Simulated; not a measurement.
# Relaxing LiH10C6IN2O2 (C2/c) (176 atoms), part 2 of 2

Wanted: the relaxed structure of LiH10C6IN2O2 (C2/c) (176 atoms) and its electronic structure.

Kohn-Sham DFT, PBE+D4, PAW (set soft_2, large core), plane waves.

The cell: 8 Li, 80 H, 48 C, 8 I, 16 N and 16 O. Sampling is at Γ alone, for a cell whose shortest periodic width is 11 Å. No spin–orbit coupling is included.

So far. Step 3 (Relaxation): The relaxation changed the energy by -439 meV/atom, and atoms moved by 0.14 Å r.m.s., 0.39 Å at most.

**4. Structure statistics after relaxation**

Bonds before and after, by the cutoffs listed below:

```
pair  bonds before  bonds after  mean before (Å)  mean after (Å)  spread before (Å)  spread after (Å)
 H-C            64           64            0.962           1.100              0.045             0.002
 H-O            16           16            0.745           0.999              0.050             0.001
 C-C            32           32            1.501           1.493              0.042             0.045
 C-N            16           16            1.115           1.159              0.036             0.000
 C-O            16           16            1.406           1.425              0.049             0.001
N-Li            16           16            2.033           2.024              0.045             0.004
O-Li            16           16            1.924           1.942              0.044             0.002
```

Density 1.72 g/cm³, 12.09 Å³ an atom.

Pair distribution functions g(r), in bins of 0.2 Å:

```
r (Å)  total   H-H    H-C   H-N    H-O   H-I  H-Li
 0.90   0.92  0.00   0.00  0.00  11.15  0.00  0.00
 1.10   3.46  0.00  11.40  0.00   0.00  0.00  0.00
 1.30   0.00  0.00   0.00  0.00   0.00  0.00  0.00
 1.50   1.24  0.00   0.00  0.00   0.00  0.00  0.00
 1.70   0.56  2.69   0.00  0.00   0.00  0.00  0.00
 1.90   0.46  0.00   0.91  0.00   0.00  0.00  0.00
 2.10   1.78  0.00   4.66  0.00   5.05  0.00  0.00
 2.30   0.25  0.82   0.00  0.00   0.00  1.88  0.00
 2.50   1.06  2.69   0.00  0.20   0.00  1.80  3.19
 2.70   0.74  1.05   0.94  0.57   1.43  0.00  0.00
 2.90   0.47  0.51   0.00  1.88   1.26  0.00  0.00
 3.10   1.22  1.54   0.57  2.71   1.05  0.00  3.19
 3.30   0.77  0.59   0.26  0.47   1.89  3.80  1.93
 3.50   0.99  0.38   1.68  1.07   0.89  3.43  0.62
 3.70   0.94  1.17   0.91  1.38   0.00  2.29  0.20
 3.90   0.91  0.91   0.58  1.03   0.36  0.70  2.15
 4.10   1.37  0.56   1.14  2.54   1.25  1.24  0.00
 4.30   1.08  0.80   0.98  0.86   1.16  0.58  0.58
 4.50   0.68  0.27   0.86  1.80   0.26  0.00  1.06
 4.70   0.77  0.57   0.48  0.27   0.73  0.98  1.49
 4.90   1.09  1.28   1.10  0.65   1.10  1.77  1.65
 5.10   1.06  0.97   0.86  1.03   1.66  1.21  2.50
 5.30   1.29  1.52   0.86  2.27   0.34  1.12  1.52
 5.50   1.02  1.42   1.03  0.35   1.40  0.00  1.42
 5.70   1.09  1.12   1.58  1.14   1.13  0.65  0.00
 5.90   0.86  1.23   0.82  0.46   1.07  0.91  0.30
 6.10   1.06  0.90   1.58  0.58   0.72  1.42  0.84
 6.30   0.97  0.94   1.19  0.43   1.46  0.27  0.79
```

Bonds by pair of elements; cutoffs follow the first minimum of g(r), held within bounds set by covalent radii, and pairs that aren't listed don't count as bonded:

```
pair A-B  cutoff (Å)  bonds  mean length (Å)  spread (Å)  shortest (Å)  B about A  A about B
     H-C        1.34     64              1.1       0.002          1.10        0.8       1.33
     H-O        1.21     16            0.999       0.001         0.998        0.2          1
     C-C        1.85     32             1.49       0.045          1.45       1.33       1.33
     C-N        1.62     16             1.16           0          1.16      0.333          1
     C-O        1.73     16             1.43       0.001          1.42      0.333          1
    N-Li        2.43     16             2.02       0.004          2.02          1          2
    O-Li        2.33     16             1.94       0.002          1.94          1          2
```

How many atoms have how many bonded neighbours:

```
element  mean  0   1   2   3   4
      C  3.33  0   0  16   0  32
      H     1  0  80   0   0   0
      I     0  8   0   0   0   0
     Li     4  0   0   0   0   8
      N     2  0   0  16   0   0
      O     3  0   0   0  16   0
```

Bond angles, per cent of each kind in bins of 5°:

```
angle (°)  C-C-H  H-C-H  H-C-O  N-Li-O  C-C-O
   95–100    0.0    0.0    0.0    25.0    0.0
  100–105    0.0    0.0    0.0     0.0    0.0
  105–110   75.0  100.0   50.0     0.0    0.0
  110–115   25.0    0.0   50.0    25.0  100.0
  115–120    0.0    0.0    0.0    50.0    0.0
```

Bond angles (no mean is given where the spread exceeds 20°):

```
 angle  count  mean (°)  spread (°)
 C-C-H     96       109         1.1
 H-C-H     32       108         0.2
 H-C-O     32       109         1.4
N-Li-O     32       111         7.2
 C-C-O     16       112           0
```

Bond length by coordination (bonds to H left out):

```
element  coordination  atoms  mean bond length (Å)
      C             2     16                  1.30
      C             4     32                  1.49
```

Counting bonds as in the table, 67 % of C atoms have 4, all H atoms have 1 and all Li atoms have 4 bonded neighbours. The C-C-H angle averages 109° with a spread of 1.1°.

**5. Single point at the relaxed geometry**

The electronic structure is read at the final geometry, in a run of its own.

input.yaml reads:

```yaml
crystal:
  lattice:
    - [14.097, 0.0, 0.0]
    - [0.0, 14.036, 0.0]
    - [-1.89113, 0.0, 10.75805]
  atoms:
    - { symbol: Li, position: [0.22148, 0.29197, 0.74411] }
    - { symbol: Li, position: [0.77842, 0.29213, 0.75649] }
    - { symbol: Li, position: [0.72196, 0.79259, 0.74446] }
    - { symbol: Li, position: [0.27841, 0.79223, 0.75646] }
    - { symbol: Li, position: [0.7784, 0.70818, 0.25639] }
    - { symbol: Li, position: [0.22168, 0.70815, 0.24436] }
    - { symbol: Li, position: [0.27904, 0.20808, 0.25673] }
    - { symbol: Li, position: [0.72217, 0.20758, 0.24434] }
    - { symbol: H, position: [0.84975, 0.49599, 0.98544] }
    - { symbol: H, position: [0.15061, 0.49586, 0.5151] }
    - { symbol: H, position: [0.34955, 0.9958, 0.98566] }
    - { symbol: H, position: [0.64998, 0.99601, 0.5148] }
    - { symbol: H, position: [0.15012, 0.50393, 0.01482] }
    - { symbol: H, position: [0.84983, 0.5041, 0.48564] }
    - { symbol: H, position: [0.65018, 0.00447, 0.01507] }
    - { symbol: H, position: [0.3501, 0.00421, 0.48605] }
    - { symbol: H, position: [0.72917, 0.47008, 0.91361] }
    - { symbol: H, position: [0.27126, 0.46972, 0.5864] }
    - { symbol: H, position: [0.22891, 0.96951, 0.91446] }
    - { symbol: H, position: [0.77028, 0.96949, 0.58717] }
    - { symbol: H, position: [0.27057, 0.53075, 0.08622] }
    - { symbol: H, position: [0.72933, 0.53012, 0.41357] }
    - { symbol: H, position: [0.77062, 0.03077, 0.08709] }
    - { symbol: H, position: [0.22967, 0.03058, 0.4141] }
    - { symbol: H, position: [0.66785, 0.5453, 0.09529] }
    - { symbol: H, position: [0.33217, 0.54498, 0.4044] }
    - { symbol: H, position: [0.16806, 0.04482, 0.09656] }
    - { symbol: H, position: [0.83249, 0.04425, 0.40572] }
    - { symbol: H, position: [0.33201, 0.45548, 0.90447] }
    - { symbol: H, position: [0.66773, 0.45499, 0.59516] }
    - { symbol: H, position: [0.83237, 0.95602, 0.90541] }
    - { symbol: H, position: [0.16794, 0.95559, 0.59572] }
    [... 138 atom lines left out ...]
    - { symbol: O, position: [0.40294, 0.25668, 0.33888] }
    - { symbol: O, position: [0.59819, 0.25645, 0.16267] }
    - { symbol: O, position: [0.09768, 0.24312, 0.66189] }
    - { symbol: O, position: [0.90229, 0.24315, 0.83827] }
    - { symbol: O, position: [0.59808, 0.74356, 0.6627] }
    - { symbol: O, position: [0.40215, 0.74327, 0.83886] }
kpoints:
  mp_grid: { grid: [1, 1, 1] }
hamiltonian:
  xc: pbe
  dispersion: d4
  pseudopotentials: { kind: paw, core: large }
scf:
  occupations: { method: fixed }
output:
  forces: true
  stress: true
  populations: true
  dos:
    method: { smearing: { sigma: 0.08 } }
    de: 0.1
    projected: { site_lists: { C: [C], H: [H], I: [I], Li: [Li], "N": ["N"] } }
  eigenvalues: true
  write_density: true
  write_potential: true
  volumetric_format: npy
```

Started as:

```console
$ dft run input.yaml --threads 4 --pin off --max-ram 8192MiB --backend cpu --events-out ev --progress --plain --runs-dir out
```

Numbers of over 12 decimals in the logs are rounded to 6 here.

Log:

```text
[...]
Crystal: 176 atoms, lattice volume = 2128.647 Å³
Basis set: ecut = 420 eV, 41671 PW (Γ), exchange–correlation on 192×192×150 points (8 copies of the dense FFT grid, shifted against one another)
Bands: 440, of which v1, the nominal top of the filled ones, is band 264 counted from 1 (263 counted from 0)
Symmetry: 1 space group operations
[...]
k-points: 1
[...]
SCF iter   1: F=—  HF=-71617.648417 eV  |F-HF|=—  |Δ(HF+E_count)|=         —  Δρ=1.01e-1  dr2=1.99e2  ethr=3.10e-3  ⟨swp⟩=5.0  Hψ=1560  notcnv=0  defer=170
[...]
SCF iter  13: F=-71548.919826 eV  HF=-71548.919826 eV  |F-HF|=7.74e-9  |Δ(HF+E_count)|=   4.49e-8  Δρ=1.14e-6  dr2=3.13e-8  ethr=1.89e-11  ⟨swp⟩=26.0  Hψ=5175  notcnv=0
SCF 1 converged in 13 iterations: F = -71548.919826 eV  dr2 = 3.13e-8
[...]
SCF converged after 13 iterations
Free energy (F): -71548.919826 eV
[...]
Internal energy: -71548.919826 eV  (E = F + TS)
E sigma→0 (E₀):  -71548.919826 eV
Fermi energy:    0.343592 eV
[...]
--- Forces (eV/Å), atoms counted from 1 ---
  atom   1  Li     0.00169119    -0.00080334     0.00043168
  atom   2  Li    -0.00243336    -0.00158463    -0.00071455
  atom   3  Li     0.00041635    -0.00082176     0.00043263
  atom   4  Li    -0.00092121    -0.00087330    -0.00067251
  atom   5  Li    -0.00237694     0.00035978    -0.00094739
  atom   6  Li     0.00168062     0.00016012     0.00033731
  atom   7  Li    -0.00104832     0.00178963    -0.00204986
  atom   8  Li     0.00081041     0.00106763     0.00093885
  atom   9  H     -0.00215717     0.00259922     0.00147049
  atom  10  H     -0.00150590     0.00028546    -0.00129870
  atom  11  H     -0.00038735     0.00159375     0.00012684
  atom  12  H     -0.00290219    -0.00028905    -0.00141728
  atom  13  H     -0.00032946    -0.00083450    -0.00067925
  atom  14  H     -0.00001605    -0.00088174     0.00140180
[...]
atom 175  O      0.00033238    -0.00408890    -0.00810980
  atom 176  O     -0.00385743    -0.00081928     0.00541036
  max |Σ_I F_I| component: 2.27e-4 eV/Å
--- Stress (GPa, compression-positive) ---
       -0.262852       0.001874      -0.011547
        0.001874      -0.250993      -0.000815
       -0.011547      -0.000815      -0.152200
  P = ⅓ Tr σ = -0.2220 GPa (-2.220 kbar)
--- Band table (eV) ---
[...]
--- Löwdin populations: 176 sites ---
  site symbol       q [e]
     0     Li      2.2715
     1     Li      2.2715
     2     Li      2.2714
[...]
175      O      6.5521
  spilling = 0.011976 (of n_electrons = 528.000000)
```

It took 47 s on 4 threads of Intel Xeon Platinum 8375C at 2.90GHz (Ice Lake), shared host; peak memory 2.9 GiB; 2.9 min of CPU time.

The run gave:

```yaml
free_energy: -71548.9198 eV
free_energy_per_atom: -406.5280 eV/atom
scf_cycles: 13
pressure: -0.222 GPa
r_m_s_force_component: 0.00303 eV/Å
longest_force: 0.01334 eV/Å
fermi_energy: 0.3436 eV
spacing_of_highest_filled_and_lowest_empty_level: 4.049 eV
spilling_of_the_projection: 0.01198
```

Löwdin charges by element and coordination (they lack the spilled electrons, 0.036 e an atom on average):

```
element  coordination  atoms  mean charge (e)  spread   least     most
      C           all     48           -0.025   0.239  -0.313    0.272
      C             2     16            0.272  1.0e-4   0.272    0.272
      C             4     32           -0.173   0.139  -0.313  -0.0325
      H           all     80            0.242  0.0522   0.192    0.342
      I           all      8           -0.609  0.0108  -0.620   -0.598
     Li           all      8            0.729       0   0.729    0.729
      N           all     16           -0.247  8.0e-4  -0.248   -0.246
      O           all     16           -0.554  0.0017  -0.556   -0.552
```

Density of states as counts of states in windows of 1 eV (from the Fermi level), total and the larger projections:

```
from (eV)  to (eV)  total   C p   N p   H s   I p   C s   N s
      -18      -17   32.0   4.5   3.3   0.3   0.0   9.7  13.4
      -17      -15    0.0   0.0   0.0   0.0   0.0   0.0   0.0
      -15      -14   32.0   8.1   0.0   5.2   0.0  15.6   0.9
      -14      -12    0.0   0.0   0.0   0.0   0.0   0.0   0.0
      -12      -11   26.6   6.0   0.0   5.7   0.0   8.9   0.2
      -11      -10   21.2   1.8   0.0   1.7   0.0   2.1   0.1
      -10       -9    0.2   0.0   0.0   0.0   0.0   0.0   0.0
       -9       -8   30.3  14.4   0.3   4.3   0.1   2.0   0.5
       -8       -7    1.7   0.8   0.0   0.2   0.0   0.1   0.0
       -7       -6   70.0  34.7   2.1  13.5   0.2   2.6   0.8
       -6       -5   38.0  20.6   2.8   4.4   0.0   1.1   0.7
       -5       -4   52.0  13.7  18.5   4.8   0.1   0.1   6.4
       -4       -3   67.8  23.7  20.9   9.8   0.5   0.4   0.3
       -3       -2   28.2  10.4  11.2   3.6   0.2   0.1   0.1
       -2       -1   32.0   4.3   1.0   2.1   0.2   0.4   0.1
       -1        0   42.0   0.5   0.2   0.9  38.1   0.1   0.0
        0        1    6.0   0.0   0.0   0.0   5.8   0.0   0.0
        1        3    0.0   0.0   0.0   0.0   0.0   0.0   0.0
        3        4    0.1   0.1   0.0   0.0   0.0   0.0   0.0
        4        5   63.0  27.7  21.5   6.5   0.2   1.5   0.1
```

The curve was stored every 0.10 eV, coarse against its broadening of 0.08 eV, so these counts are rough.

With fixed occupations the program's Fermi level is the highest filled level; weight inside the gap is the broadening of levels at its edges.

Between -26 and -18 eV lie 32 more states.

Not all projections were asked for or kept, so they needn't add up to the total.

The levels nearest the highest filled one (over half full), pooled over k-points and spins:

```
level less the highest filled one (eV)  occupation
                               -0.0905           2
                               -0.0696           2
                               -0.0624           2
                               -0.0445           2
                                -0.001           2
                                     0           2
                                  4.05           0
                                  4.09           0
                                  4.10           0
                                  4.13           0
                                  4.15           0
                                  4.27           0
```

Electrostatic potential energy in the ac plane at fractional y = 0.213, with atoms of Li and H and C and N within 0.2 Å of it. With pseudopotentials it is smooth inside the atoms' cores, unlike the true potential.

Ten even steps from '0' (-47 eV) to '9' (6 eV), each cell a mean:
```
8999999999999999999988999999999999999887
8999999999779999999999999999999999999988
9999999995137999999999999999999999986788
9999999984248999999999999999999999841489
9999999998899999999999999999999999853689
9999999999999999999999999999999999998999
9987789999999999999999999999999999999999
9972269999999999999999999999865899999999
9873379999999999999999999999511699999999
8888899999999999999999999999645899999999
8889999999999999999999999999999999999999
5578999999999999998788999999999999999998
0047789999999999983137999999999999999983
0042027789999999860015589999999999999972
5640001049999999874364489999999999999866
9874420049999997578899999999999999999888
9999874588756898899999999999777999999999
9999999997424799999999999997435899999999
9999999997546899999999999996436898899999
9999999999889999999999976898778841277889
8779999999999999986887767899999710010278
2589999999999999961420279999999843300152
0489999999999999987400389999999998743510
3799999999999999999755799999999999988741
```
Columns run along a (14.1 Å; values clipped at the 3rd and 97th percentile), rows up along c (10.9 Å). Atoms in or near the plane, at fractional coordinates: Li at (0.28, 0.26), Li at (0.72, 0.24), H at (0.55, 0.40), H at (0.45, 0.10), C at (0.10, 0.40), C at (0.90, 0.10), C at (0.01, 0.45), C at (0.99, 0.05), C at (0.48, 0.43), C at (0.52, 0.07), N at (0.17, 0.36), N at (0.83, 0.14).

Valence density in the ac plane at fractional y = 0.213, with atoms of Li and H and C and N within 0.2 Å of it. It is the smooth field of the valence electrons, not physical close to the nuclei.

Ten steps, logarithmic in the rise over the least value, from '0' (0.0 e/Å³) to '9' (6.7 e/Å³), each cell a mean:
```
4310000001222100012344321100000000012345
3211000124554210012332222111000000123344
2210000146775210022221122221100001356643
1100000247875200012111111222100012578752
0000000135542100000000001111100012477642
0012221112211000000000000000011111244321
0245643100000000000000000001233321111100
1368864200011111110011100012566531000000
2367863100011222211122210014688631000011
3445532000001122222223210013576420000122
4443210000000111122332100012343210000123
6643211000000000134543210001111000000124
7665443221000001246665320000000000000246
7777666542100012356776531000000000001356
5567788874200124566666531000001100001456
3345678874211246664333210000011100001343
1123456653465245643110000000242100000111
0001223323898223321000112214896111111000
0000000002675111100001244434885245432110
2221000001110000011122466532332577765432
4543100001100000134545566421013688876654
6653100000000000246666654210012467777766
7642000000000000135667642100001234556667
6421000000000000023456431000000012234566
```
Columns run along a (14.1 Å), rows up along c (10.9 Å). Atoms in or near the plane, at fractional coordinates: Li at (0.28, 0.26), Li at (0.72, 0.24), H at (0.55, 0.40), H at (0.45, 0.10), C at (0.10, 0.40), C at (0.90, 0.10), C at (0.01, 0.45), C at (0.99, 0.05), C at (0.48, 0.43), C at (0.52, 0.07), N at (0.17, 0.36), N at (0.83, 0.14).

Mean Löwdin charges: C -0.03, H +0.24, I -0.61, Li +0.73, N -0.25, O -0.55 e (they miss 1.2 % of the electrons, so they add up to more than the cell's charge).

The surroundings of Li7, one of the 8 Li atoms, nearest first, numbered as they follow in the input and with coordinates relative to it.

```
atom      x      y      z  distance (Å)  bonds  Löwdin charge (e)
 Li7   0.00   0.00   0.00          0.00      4               0.73
O163   0.44  -1.74  -0.73          1.94      3              -0.56
O171   1.59   0.68   0.88          1.94      3              -0.55
N149  -0.31   1.49  -1.33          2.02      2              -0.25
N157  -1.72  -0.07   1.08          2.03      2              -0.25
 H83   1.95   1.55   0.55          2.55      1               0.34
 H75   1.30  -2.18  -0.47          2.58      1               0.34
C107  -0.22  -2.62  -1.64          3.10      4              -0.04
C131   2.46   0.22   1.92          3.12      4              -0.03
 H27  -1.26  -2.29  -1.72          3.13      1               0.20
 C93  -0.32   2.52  -1.85          3.14      2               0.27
 H67   2.16  -0.81   2.16          3.16      1               0.20
 H24  -0.99  -2.49   1.69          3.17      1               0.24
C117  -2.79  -0.01   1.51          3.17      2               0.27
 H60   2.76   0.20  -1.69          3.25      1               0.19
```

The column of bonds counts only the pairs H-C within 1.34 Å, H-O within 1.21 Å, C-C within 1.85 Å, C-N within 1.62 Å, C-O within 1.73 Å, N-Li within 2.43 Å, O-Li within 2.33 Å; other neighbours, such as metal atoms beside each other in a compound, aren't counted, and periodic images can show an atom twice.

**6. Summary of results**

| Quantity | Value |
| --- | --- |
| energy change in the relaxation | -439.3 meV/atom |
| r.m.s. displacement | 0.145 Å |
| largest displacement | 0.39 Å |
| free energy per atom | -406.5280 eV/atom |
| density | 1.722 g/cm³ |
| pressure | -0.222 GPa |
| r.m.s. force component | 0.00303 eV/Å |
| gap (highest filled to lowest empty level) | 4.049 eV |
| wall time of the 3 DFT runs | 4.1 min |

Relaxation lowers the energy by 439 meV/atom and moves atoms by 0.14 Å r.m.s.; the r.m.s. force component goes from 8.5 to 0.0030 eV/Å, the pressure goes from 22 to -0.22 GPa, and the gap from 3.73 to 4.05 eV. By the final cutoffs no bond was broken or made. First to last step the energy falls by 77.322 eV; the largest move, 0.39 Å, is that of H75. The H-O bonds change most in mean length: from 0.745 Å (spread 0.050) to 0.999 Å (spread 0.001). Counting bonds as in the table, 67 % of C atoms have 4, all H atoms have 1 and all Li atoms have 4 bonded neighbours. Between filled and empty levels lie 4.05 eV at Γ alone; the mesh holds the band edges only if they fold onto it, so the gap at this level can be narrower or closed.

**Limits.** Forces of over 1 eV/Å at the start, largest on O, show that the listed positions lie far from a minimum at this level.

[Logs are printed without paths, hosts, clocks, repeated set-up lines and the standing remarks that a program may print on its own settings, such as how far it seeks lower states.]

[Hosts, paths, dates, database ids (printed as entryN), source tags and the programs' standing remarks are cut or masked in the printed files.]
